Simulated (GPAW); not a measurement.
# BaZrO3: optical spectrum from first principles, part 2 of 2

Wanted: where BaZrO3 starts to absorb, how strongly, and its refractive index.

GPAW 26.7.0; DFT, LDA, plane-wave PAW (GPAW data sets), scalar-relativistic, RPA, optical limit.

So far. Step 2 (Ground state): There is a gap, 3.18 eV on this mesh (points off the mesh can give less), so no carriers' term is needed.

### 4. Dielectric function, RPA

Local fields let the induced charge screen the field inside the cell, which as a rule lowers ε, most along directions where the density is uneven.

This step: DFT, LDA, plane-wave PAW (GPAW data sets), scalar-relativistic, RPA, optical limit (GPAW 26.7.0).

df.py

```python
from gpaw.response.df import DielectricFunction

df = DielectricFunction('full.gpw', frequencies={'type': 'nonlinear', 'domega0': 0.03, 'omega2': 8},
                        ecut=80,
                        eta=0.1,
                        nbands=46,
                        txt='df.txt')
for direction in ['x']:
    df.get_dielectric_function(xc='RPA', direction=direction, filename=f'df_{direction}.csv')
```

Command:

```bash
OMP_NUM_THREADS=1 python df.py
```

The program printed:

```text
Using integrator: PointIntegrator
NonLinearFrequencyDescriptor(from 0.000 to 72.933 eV, 510 points)
Nonperiodic BCs:  [False False False]
Using integrator: PointIntegrator
NonLinearFrequencyDescriptor(from 0.000 to 72.933 eV, 510 points)
Nonperiodic BCs:  [False False False]

Calculating chi0 body with:
    Ground state adapter containing:
    Number of spins: 1
    Number of kpoints: 512
    Number of irreducible kpoints: 35
    Number of completely occupied states: 20
    Number of partially occupied states: 20

    Linear response parametrization:
    q_c: [0.0, 0.0, 0.0]
    Number of frequency points: 510
    Planewave cutoff: 80.0
    Number of bands: 46
    Number of planewaves: 123
    Broadening (eta): 0.1

Integrating chi0 body.

Symmetries of q_c:
    Direct symmetries (Uq -> q): 48
    Indirect symmetries (TUq -> q): 0
In total 48 allowed symmetries.

35 groups of equivalent kpoints. 93.1640625% reduction.

Integral kind: spectral function

Calculating chi0 optical extensions with:
    Ground state adapter containing:
    Number of spins: 1
    Number of kpoints: 512
    Number of irreducible kpoints: 35
    Number of completely occupied states: 20
    Number of partially occupied states: 20

    Linear response parametrization:
    Number of frequency points: 510
    Planewave cutoff: 80.0
    Number of bands: 46
    Number of planewaves: 123
    Broadening (eta): 0.1
Integrating chi0 head and wings.

Symmetries of q_c:
    Direct symmetries (Uq -> q): 48
    Indirect symmetries (TUq -> q): 0
In total 48 allowed symmetries.

35 groups of equivalent kpoints. 93.1640625% reduction.

Integral kind: spectral function wings
```

The job ended after 12 s (1 thread of Arm Neoverse V1, shared host; peak memory 0.63 GiB).

Read-outs, printed or worked out from the files:

```
electronic dielectric constant ε∞, mean over x, y and z (by symmetry where fewer were run) : 4.716
main peak of Im epsilon, first axis                                                        : 6.260 eV
centre of weight of the strongest loss peak in the window                                  : 13.11 eV
```

The Im ε, E ∥ x has structure finer than the step of the table below, so its rows give means over 1 eV, whole bins alone (the curve runs from 0 to 19.9 eV). Peaks (eV: height): 4.6: 3.63, 6.3: 8.69, 7.7: 6.38, 9.4: 5.87.

Values under the direct gap are tails of Lorentzian lines. The Im ε, E ∥ x by photon energy; means over each step:

```csv
photon energy (eV),"Im ε, E ∥ x"
1,0.0159
2,0.0402
3,0.159
4,1.14
5,3.33
6,6.40
7,4.14
8,5.29
9,4.94
10,4.95
11,2.31
12,1.31
13,1.25
14,1.28
15,1.07
16,1.30
17,1.56
18,1.38
19,1.21
```

Table of Re ε, E ∥ x by photon energy:

```csv
photon energy (eV),"Re ε, E ∥ x"
0.0,4.72
0.5,4.73
1.0,4.79
1.5,4.89
2.0,5.05
2.5,5.29
3.0,5.69
3.5,6.24
4.0,7.09
4.5,7.89
5.0,6.65
5.5,6.60
6.0,6.25
6.5,1.62
7.0,2.06
7.5,4.70
8.0,1.77
8.5,1.65
9.0,2.05
9.5,0.475
10.0,-0.250
10.5,-1.97
11.0,-1.31
11.5,-0.796
12.0,-0.102
12.5,0.0383
13.0,0.718
13.5,0.460
14.0,0.411
14.5,0.662
15.0,0.770
15.5,1.06
16.0,1.07
16.5,1.03
17.0,1.05
17.5,0.612
18.0,0.865
18.5,0.540
19.0,1.00
19.5,1.06
```

The loss function −Im 1/ε at q → 0, E ∥ x has structure finer than the step of the table below, so its rows give means over 0.5 eV, whole bins alone (the curve runs from 0 to 19.9 eV). Peaks (eV: height): 12.50: 1.11, 14.22: 0.811, 18.62: 0.679.

Values under the direct gap are tails of Lorentzian lines. The loss function −Im 1/ε at q → 0, E ∥ x by energy loss; means over each step:

energy loss (eV), loss function −Im 1/ε at q → 0, E ∥ x and a bar:
```
      0.5       0.00 
      1.0       0.00 
      1.5       0.00 
      2.0       0.00 
      2.5       0.00 
      3.0       0.00 
      3.5       0.01 
      4.0       0.02 #
      4.5       0.04 ##
      5.0       0.05 ##
      5.5       0.07 ##
      6.0       0.08 ###
      6.5       0.15 #####
      7.0       0.19 #######
      7.5       0.12 ####
      8.0       0.16 ######
      8.5       0.21 #######
      9.0       0.17 ######
      9.5       0.18 ######
     10.0       0.20 #######
     10.5       0.21 #######
     11.0       0.34 ############
     11.5       0.53 ##################
     12.0       0.75 #########################
     12.5       0.88 ##############################
     13.0       0.62 #####################
     13.5       0.63 #####################
     14.0       0.67 #######################
     14.5       0.71 ########################
     15.0       0.61 #####################
     15.5       0.48 ################
     16.0       0.48 ################
     16.5       0.45 ###############
     17.0       0.45 ###############
     17.5       0.58 ####################
     18.0       0.53 ##################
     18.5       0.61 #####################
     19.0       0.50 #################
     19.5       0.45 ###############
```

The Im ε, E ∥ x has structure finer than the step of the table below, so its rows give means over 0.5 eV, whole bins alone (the curve runs from 0 to 19.9 eV). Peaks (eV: height): without local fields 4.61: 4.07, 6.23: 8.54, 7.67: 6.53, 9.42: 6.28, 18.97: 3.51; with local fields 4.61: 3.63, 6.28: 8.69, 7.73: 6.38, 9.42: 5.87.

Values under the direct gap are tails of Lorentzian lines. The Im ε, E ∥ x by photon energy; means over each step:

```csv
photon energy (eV),without local fields,with local fields
0.5,0.00801,0.00748
1.0,0.0168,0.0157
1.5,0.0276,0.0257
2.0,0.0423,0.0393
2.5,0.0664,0.0612
3.0,0.136,0.124
3.5,0.450,0.401
4.0,1.20,1.04
4.5,3.01,2.66
5.0,3.12,2.76
5.5,5.22,4.65
6.0,7.03,6.70
6.5,5.65,6.38
7.0,3.48,3.74
7.5,5.01,4.73
8.0,5.69,5.60
8.5,4.34,4.08
9.0,5.42,5.04
9.5,5.81,5.49
10.0,5.20,5.05
10.5,3.74,3.85
11.0,2.07,2.13
11.5,1.54,1.55
12.0,1.32,1.31
12.5,1.09,1.08
13.0,1.32,1.29
13.5,1.44,1.41
14.0,1.53,1.37
14.5,1.26,1.07
15.0,1.41,1.02
15.5,1.91,1.21
16.0,2.25,1.25
16.5,2.66,1.42
17.0,3.07,1.64
17.5,3.10,1.43
18.0,3.23,1.38
18.5,3.15,1.29
19.0,3.23,1.19
19.5,1.98,1.36
```

The reflectivity at normal incidence, E ∥ x has structure finer than the step of the table below, so its rows give means over 1 eV, whole bins alone (the curve runs from 0 to 19.9 eV). Peaks (eV: height): 6.3: 34.5, 7.8: 28.9, 10.6: 44.7, 13.3: 13.0, 17.3: 12.3.

Table of reflectivity at normal incidence, E ∥ x by photon energy; means over each step:

```csv
photon energy (eV),"reflectivity at normal incidence, E ∥ x (%)"
1,13.9
2,14.8
3,16.8
4,20.8
5,23.4
6,29.3
7,21.3
8,26.2
9,24.9
10,33.9
11,38.9
12,22.9
13,10.1
14,10.5
15,6.10
16,6.84
17,9.55
18,8.80
19,6.75
```

From ε follow the optical constants at some laser and lamp lines:

```csv
wavelength (nm),n,k,R (%),1/α
1550,2.18,0.003,13.8,44 µm
1064,2.20,0.004,14.0,20 µm
633,2.24,0.008,14.7,6.0 µm
532,2.28,0.011,15.2,3.7 µm
405,2.40,0.026,17.0,1.2 µm
308,2.68,0.197,21.1,125 nm
193,2.02,1.646,31.7,9.3 nm
```

Below the direct gap, k and the depth come from the tails of the Lorentzian lines, not from transitions.

Rows near the edge hang on the gap, which this functional as a rule makes too small, and phonon-assisted absorption is left out.

### 5. Summary of results

```yaml
electronic_dielectric_constant_eps_infinity_mean_over_x_y_and_z_by_symmetry_where_fewer_were_run_rpa: 4.72
main_peak_of_im_epsilon_first_axis: 6.26 eV
centre_of_weight_of_the_strongest_loss_peak_in_the_window_first_axis: 13.1 eV
```

What this shows: At this level (LDA, RPA) BaZrO3 has ε∞ = 4.72 and n = 2.18 at 1550 nm, and Im ε peaks at 6.3 eV. On the mesh the gap is 3.04 eV and the least direct gap 3.29 eV, so on this mesh the band edges lie at different points. Local fields change the static value along x from 4.97 to 4.72 (-5 %). Distinct maxima of Im ε, read by a parabola through the highest points, lie at 5.39 eV (4.9), 6.26 eV (8.7), 7.73 eV (6.4) and 9.42 eV (5.9). Excitons and phonon-assisted transitions are missing; LDA gaps are as a rule too small, which pulls the onset down and ε∞ up. Spin-orbit coupling is left out although heavy atoms are present. The sum runs over mesh points, so small or evenly spaced maxima can still be ripples of the mesh. In this version of GPAW the matrix elements of the optical limit are incomplete, which can lower ε − 1 by up to a tenth where first-row anions or d states rule, and shift it by more in d metals.

[Machine, clock and banner lines and Python warnings are left out of the logs.]

[Logs are printed without paths, hosts, clocks, repeated set-up lines and the standing remarks that a program may print on its own settings, such as how far it seeks lower states.]

[Hosts, paths, dates, database ids (printed as entryN), source tags and the programs' standing remarks are cut or masked in the printed files.]
